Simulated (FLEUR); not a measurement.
# Collinear magnetic orders of CeZn with FLEUR

Wanted: the moments of CeZn and the energy of each order that was tried.

Method: PBE with U = 6 eV on Ce f; all-electron FLAPW, Dirac cores, scalar-relativistic bands, in FLEUR MaX-R8.1.

### 1. The structure

The structure is cubic, space group Pm-3m (No. 221). Conventional cell: a = 3.700 Å, b = 3.700 Å, c = 3.700 Å, α = 90.00°, β = 90.00°, γ = 90.00°. Nearest to Ce lie 8 Zn at 3.20 Å. Nearest to Zn lie 8 Ce at 3.20 Å. Farther neighbours are not listed.

Coordinates:

```cif
data_structure
_symmetry_space_group_name_H-M 'Pm-3m'
_symmetry_Int_Tables_number 221
_cell_length_a 3.7000
_cell_length_b 3.7000
_cell_length_c 3.7000
_cell_angle_alpha 90.000
_cell_angle_beta 90.000
_cell_angle_gamma 90.000
_cell_volume 50.65
loop_
_atom_site_label
_atom_site_type_symbol
_atom_site_symmetry_multiplicity
_atom_site_Wyckoff_symbol
_atom_site_fract_x
_atom_site_fract_y
_atom_site_fract_z
_atom_site_occupancy
Ce1 Ce 1 b 0.50000 0.50000 0.50000 1
Zn1 Zn 1 a 0.00000 0.00000 0.00000 1
```

### 2. Start 1: ferro +

The parallel start is the test of whether parallel moments hold. A Hubbard U acts on the open shell, since semilocal functionals spread its electrons too much.

The file n_mmp_mat seeds the f occupations with whole cubic orbitals by Hund's first rule, so that the U acts from the first pass. inpgen writes inp.xml from crystal.txt; cutoffs, mixing, functional, smearing and local orbitals are then set in the file. The k list default-1 (kpts.xml, not shown) is a Γ-centred 6×6×6 mesh; where the ranks do not divide the number of points, some are split in two of half the weight.

inp.xml

```
<?xml version="1.0" encoding="UTF-8" standalone="no"?>
<fleurInput fleurInputVersion="0.39">
   <comment>
      CeZn
   </comment>
   <calculationSetup>
      <cutoffs Kmax="3.6" Gmax="10.8" GmaxXC="10.8" numbands="0"/>
      <scfLoop itmax="130" minDistance="0.0001" maxIterBroyd="15" imix="Anderson" alpha="0.05" precondParam="0.0" spinf="2.0" sdNocoIR="T"/>
      <coreElectrons ctail="T" frcor="F" kcrel="0" coretail_lmax="0"/>
      <xcFunctional name="pbe" relativisticCorrections="F"/>
      <magnetism jspins="2"/>
      <soc l_soc="F" theta="0.0" phi="0.0" spav="F"/>
      <expertModes spex="0" secvar="F"/>
      <geometryOptimization l_f="F" forcealpha="1.0" forcemix="BFGS" epsdisp="0.00001" epsforce="0.00001"/>
      <ldaU l_linMix="F" mixParam="0.05" spinf="1.0"/>
   </calculationSetup>
   <cell>
      <bzIntegration valenceElectrons="24.0" mode="hist" fermiSmearingEnergy="0.00293995">
         <kPointListSelection listName="default-1"/>
         <xi:include xmlns:xi="http://www.w3.org/2001/XInclude" href="kpts.xml"> </xi:include>
      </bzIntegration>
      <xi:include xmlns:xi="http://www.w3.org/2001/XInclude" href="sym.xml"> </xi:include>
      <bulkLattice scale="1.0">
         <bravaisMatrix>
            <row-1>    6.9919866610200003     0.0000000000000000     0.0000000000000000</row-1>
            <row-2>    0.0000000000000000     6.9919866610200003     0.0000000000000000</row-2>
            <row-3>    0.0000000000000000     0.0000000000000000     6.9919866610200003</row-3>
         </bravaisMatrix>
      </bulkLattice>
   </cell>
   <atomSpecies>
      <species name="Cerium (Ce1.000" element="Ce" atomicNumber="58">
         <mtSphere radius="2.8" gridPoints="925" logIncrement="0.014"/>
         <atomicCutoffs lmax="10" lnonsphr="8"/>
         <electronConfig flipSpins="F">
            <coreConfig>(1s1/2) (2s1/2) (2p1/2) (2p3/2) (3s1/2) (3p1/2) (3p3/2) (4s1/2) (3d3/2) (3d5/2) (4p1/2) (4p3/2) (4d3/2) (4d5/2)</coreConfig>
            <valenceConfig>(5s1/2) (5p1/2) (5p3/2) (6s1/2) (5d3/2) (5d5/2) (4f5/2) (4f7/2)</valenceConfig>
            <stateOccupation state="(5d3/2)" spinUp="0.2" spinDown="0.2"/>
            <stateOccupation state="(5d5/2)" spinUp="0.3" spinDown="0.3"/>
            <stateOccupation state="(4f5/2)" spinUp="0.4285714285714" spinDown="0.0"/>
            <stateOccupation state="(4f7/2)" spinUp="0.5714285714286" spinDown="0.0"/>
         </electronConfig>
         <energyParameters s="6" p="6" d="5" f="4"/>
         <ldaU l="3" U="6.0" J="0.0" l_amf="F"/>
         <lo type="SCLO" l="0" n="5" eDeriv="0"/>
         <lo type="SCLO" l="1" n="5" eDeriv="0"/>
      </species>
      <species name="Zinc (Zn)" element="Zn" atomicNumber="30">
         <mtSphere radius="2.8" gridPoints="925" logIncrement="0.014"/>
         <atomicCutoffs lmax="10" lnonsphr="8"/>
         <electronConfig flipSpins="F">
            <coreConfig>(1s1/2) (2s1/2) (2p1/2) (2p3/2) (3s1/2) (3p1/2) (3p3/2)</coreConfig>
            <valenceConfig>(4s1/2) (3d3/2) (3d5/2)</valenceConfig>
         </electronConfig>
         <energyParameters s="4" p="4" d="3" f="4"/>
      </species>
   </atomSpecies>
   <atomGroups>
      <atomGroup species="Cerium (Ce1.000">
         <relPos label="                   1">1.000/2.000 1.000/2.000 1.000/2.000</relPos>
         <force calculate="T" relaxXYZ="TTT"/>
      </atomGroup>
      <atomGroup species="Zinc (Zn)">
         <relPos label="                   2">.0000000000 .0000000000 .0000000000</relPos>
         <force calculate="T" relaxXYZ="TTT"/>
      </atomGroup>
   </atomGroups>
   <output dos="F" band="F" slice="F">
      <bandDOS minEnergy="-.5*Htr" maxEnergy="0.5*Htr" sigma="0.015" storeEVData="T"/>
      <plotting iplot="0" polar="F">
         <plot TwoD="T" vec1="  1.0  0.0  0.0" vec2="  0.0  1.0  0.0" vec3="  0.0  0.0  1.0" zero="  0.0  0.0  0.0" file="plot"/>
      </plotting>
      <moessbauerParams electricFieldGradient="F" isomerShift="F" coreHyperfine="F" valenceHyperfine="F"/>
   </output>
</fleurInput>
```

crystal.txt

```
CeZn
&input film=F cartesian=F /
3.70000000000  0.00000000000  0.00000000000
0.00000000000  3.70000000000  0.00000000000
0.00000000000  0.00000000000  3.70000000000
1.8897261246
1.0 1.0 1.0

2
58 0.50000000000  0.50000000000  0.50000000000 : 1.000
30 0.00000000000  0.00000000000  0.00000000000

&kpt div1=6 div2=6 div3=6 gamma=T /
```

Launch:

```sh
OMP_NUM_THREADS=1 inpgen -f crystal.txt > inpgen.log  # inp.xml is then edited as shown
OMP_NUM_THREADS=1 mpirun -n 4 fleur_MPI > fleur.log
```

Log:

```text
Welcome to FLEUR        (www.flapw.de)
      MaX-Release 8.1          (www.max-centre.eu)

 ========== k-point set info ==========
 Selected k-point list: default-1
 k-point list type: mesh
 6 x 6 x 6
 Number of k points: 20

 ------------Calculation Setup---------------------------
 Number of MPI-tasks      :            4
 Number of PE/node        :            4
 Number of OMP-threads    :            1
 k-points in parallel     :            4
 pe's per k-point         :            1
 No of k-point loops      :            5
 Eigenvalue solver        :       lapack
 Number of basis functions:          296
 Approximate size of matrices (H+S) per k-point:         0.001 GB
 --------------------------------------------------------
 Iteration:     1   Distance:      18.91357535 me/bohr^3
 Iteration:     2   Distance:      17.59960372 me/bohr^3
 Iteration:     3   Distance:      10.98250780 me/bohr^3
 Iteration:     4   Distance:       5.40931175 me/bohr^3
 Iteration:     5   Distance:       1.85023332 me/bohr^3
 Iteration:     6   Distance:       0.45330585 me/bohr^3
 Iteration:     7   Distance:       0.39720951 me/bohr^3
 Iteration:     8   Distance:       0.11541985 me/bohr^3
 Iteration:     9   Distance:       0.10448741 me/bohr^3
 Iteration:    10   Distance:       0.02249892 me/bohr^3
 Iteration:    11   Distance:       0.02556427 me/bohr^3
 Iteration:    12   Distance:       0.02492060 me/bohr^3
 Iteration:    13   Distance:       0.00921929 me/bohr^3
 Iteration:    14   Distance:       0.00247218 me/bohr^3
 Iteration:    15   Distance:       0.00305089 me/bohr^3
 Iteration:    16   Distance:       0.00266450 me/bohr^3
 Iteration:    17   Distance:       0.00152205 me/bohr^3
 Iteration:    18   Distance:       0.00083624 me/bohr^3
 Iteration:    19   Distance:       0.00062708 me/bohr^3
 Iteration:    20   Distance:       0.00044689 me/bohr^3
 Iteration:    21   Distance:       0.00040849 me/bohr^3
 Iteration:    22   Distance:       0.00027750 me/bohr^3
 Iteration:    23   Distance:       0.00006128 me/bohr^3

 ********************************************************************
 Run finished successfully
 Stop message:
   all done
 ********************************************************************

--- out.xml (last complete iteration) ---
<iteration numberForCurrentRun="   23" overallNumber="   23">
         [... left out ...]
         <bandgap value="0.0647285436" units="eV"/>
         <sumValenceSingleParticleEnergies value="-1.7940312707" units="Htr"/>
         <FermiEnergy value="0.3177394276" units="Htr"/>
         <valenceDensity>
            <mtCharges spin="1">
               <mtCharge atomType="1" total="5.3820487" s="1.0483129" p="2.8520706" d="0.4897612" f="0.9907956"/>
               <mtCharge atomType="2" total="5.8480897" s="0.5129356" p="0.3731851" d="4.9531873" f="0.0062207"/>
            </mtCharges>
            <mtCharges spin="2">
               <mtCharge atomType="1" total="4.3103441" s="1.0464080" p="2.8421041" d="0.3993260" f="0.0215031"/>
               <mtCharge atomType="2" total="5.8167813" s="0.5219982" p="0.3403714" d="4.9475270" f="0.0049015"/>
            </mtCharges>
            <spinDependentCharge spin="1" total="12.6063639" interstitial="1.3762255" mtSpheres="11.2301384"/>
            <spinDependentCharge spin="2" total="11.3936361" interstitial="1.2665106" mtSpheres="10.1271254"/>
            <totalCharge value="24.0000000000"/>
         </valenceDensity>
         [... left out ...]
         <allElectronCharges>
            <spinDependentCharge spin="1" total="44.6063639" interstitial="1.3764052" mtSpheres="43.2299588"/>
            <spinDependentCharge spin="2" total="43.3936360" interstitial="1.2666916" mtSpheres="42.1269445"/>
            <totalCharge value="87.9999999746"/>
         </allElectronCharges>
         <magneticMomentsInMTSpheres units="muBohr">
            <globalMagMoment atomType="1" vec="0.00000   0.00000   1.07171"/>
            <localMagMoment atomType="1" vec="0.00000   0.00000   1.07171"/>
            <globalMagMoment atomType="2" vec="0.00000   0.00000   0.03131"/>
            <localMagMoment atomType="2" vec="0.00000   0.00000   0.03131"/>
         </magneticMomentsInMTSpheres>
         <moessbauerParams unitsHFF="kG" unitsIS="e/bohr^3" unitsEFG="Htr/bohr^2">
         </moessbauerParams>
         <totalEnergy value="   -10661.4890001736" units="Htr">
            <sumOfEigenvalues value="    -6497.0292362338">
               <coreElectrons value="-6495.2352049631"/>
               <valenceElectrons value="-1.7940312707"/>
            </sumOfEigenvalues>
            <densityCoulombPotentialIntegral value="-17470.1697535276"/>
            <densityEffectivePotentialIntegral value="-17838.0394037392"/>
            <chargeDenXCDenIntegral value="-281.9877959513"/>
            <FockExchangeEnergyValence value="0.0000000000"/>
            <FockExchangeEnergyCore value="0.0000000000"/>
            <atomTypeDependentContributions atomType="1">
               <electronNucleiInteractionDifferentMTs value="10781.8763102807"/>
               <MadelungTerm value="-30.6036731586"/>
            </atomTypeDependentContributions>
            <atomTypeDependentContributions atomType="2">
               <electronNucleiInteractionDifferentMTs value="2165.8114718714"/>
               <MadelungTerm value="-7.2384992257"/>
            </atomTypeDependentContributions>
            <dftUCorrection value="-0.1034595726"/>
            <tkbTimesEntropy value="0.0017091981"/>
            <freeEnergy value="-10661.4907093717"/>
            <extrapolationTo0K value="-10661.4898547727"/>
         </totalEnergy>
         <ldaUDensityMatrix>
            <densityMatrixFor spin="1" atomType="1" uIndex="1" l="3" U="6.00000000" J="0.00000000">
               (+0.00323,+0.00000) (+0.00000,+0.00000) (+0.00000,+0.00000) (+0.00000,+0.00000) (-0.00179,+0.00000) (+0.00000,+0.00000) (+0.00000,+0.00000)
               (+0.00000,+0.00000) (+0.48709,+0.00000) (+0.00000,+0.00000) (+0.00000,+0.00000) (+0.00000,+0.00000) (-0.48154,+0.00000) (+0.00000,+0.00000)
               (+0.00000,+0.00000) (+0.00000,+0.00000) (+0.00416,+0.00000) (+0.00000,+0.00000) (+0.00000,+0.00000) (+0.00000,+0.00000) (-0.00179,+0.00000)
               (+0.00000,+0.00000) (+0.00000,+0.00000) (+0.00000,+0.00000) (+0.00185,+0.00000) (+0.00000,+0.00000) (+0.00000,+0.00000) (+0.00000,+0.00000)
               (-0.00179,+0.00000) (+0.00000,+0.00000) (+0.00000,+0.00000) (+0.00000,+0.00000) (+0.00416,+0.00000) (+0.00000,+0.00000) (+0.00000,+0.00000)
               (+0.00000,+0.00000) (-0.48154,+0.00000) (+0.00000,+0.00000) (+0.00000,+0.00000) (+0.00000,+0.00000) (+0.48709,+0.00000) (+0.00000,+0.00000)
               (+0.00000,+0.00000) (+0.00000,+0.00000) (-0.00179,+0.00000) (+0.00000,+0.00000) (+0.00000,+0.00000) (+0.00000,+0.00000) (+0.00323,+0.00000)
            </densityMatrixFor>
            <densityMatrixFor spin="2" atomType="1" uIndex="1" l="3" U="6.00000000" J="0.00000000">
               (+0.00285,+0.00000) (+0.00000,+0.00000) (+0.00000,+0.00000) (+0.00000,+0.00000) (-0.00125,+0.00000) (+0.00000,+0.00000) (+0.00000,+0.00000)
               (+0.00000,+0.00000) (+0.00346,+0.00000) (+0.00000,+0.00000) (+0.00000,+0.00000) (+0.00000,+0.00000) (+0.00100,+0.00000) (+0.00000,+0.00000)
               (+0.00000,+0.00000) (+0.00000,+0.00000) (+0.00350,+0.00000) (+0.00000,+0.00000) (+0.00000,+0.00000) (+0.00000,+0.00000) (-0.00125,+0.00000)
               (+0.00000,+0.00000) (+0.00000,+0.00000) (+0.00000,+0.00000) (+0.00188,+0.00000) (+0.00000,+0.00000) (+0.00000,+0.00000) (+0.00000,+0.00000)
               (-0.00125,+0.00000) (+0.00000,+0.00000) (+0.00000,+0.00000) (+0.00000,+0.00000) (+0.00350,+0.00000) (+0.00000,+0.00000) (+0.00000,+0.00000)
               (+0.00000,+0.00000) (+0.00100,+0.00000) (+0.00000,+0.00000) (+0.00000,+0.00000) (+0.00000,+0.00000) (+0.00346,+0.00000) (+0.00000,+0.00000)
               (+0.00000,+0.00000) (+0.00000,+0.00000) (-0.00125,+0.00000) (+0.00000,+0.00000) (+0.00000,+0.00000) (+0.00000,+0.00000) (+0.00285,+0.00000)
            </densityMatrixFor>
         </ldaUDensityMatrix>
         <ldaUDensityMatrixConvergence>
            <distance spin="1" distance="0.000001"/>
            <distance spin="2" distance="0.000000"/>
         </ldaUDensityMatrixConvergence>
         <densityConvergence units="me/bohr^3">
            <chargeDensity spin="1" distance="0.0000390154"/>
            <chargeDensity spin="2" distance="0.0000452321"/>
            <overallChargeDensity distance="0.0000612822"/>
            <spinDensity distance="0.0000581445"/>
         </densityConvergence>
      </iteration>
```

Elapsed: 17 s, on 4 MPI ranks of Arm Neoverse V1, shared host; peak memory 0.24 GiB.

Numbers from this step:

* free energy: -290113.9417 eV
* program's band gap on this mesh (in a metal only a level spacing): 0.06473 eV
* magnetization: 1.213 μB
* final state: ferromagnetic
* largest moment: 1.072 μB

After 23 cycles the largest moment stands at 1.07 μB.

(Part 1 of 3 ends here.)

[Logs and program files are shortened in this print: banners, set-up blocks, solver, clock and traceback lines can be left out without a mark of their own.]

[Logs are printed without paths, hosts, clocks, repeated set-up lines and the standing remarks that a program may print on its own settings, such as how far it seeks lower states.]

[Hosts, paths, dates, database ids (printed as entryN), source tags and the programs' standing remarks are cut or masked in the printed files.]

[Where a cell is said to come from a database of computed structures, the database is the Materials Project.]
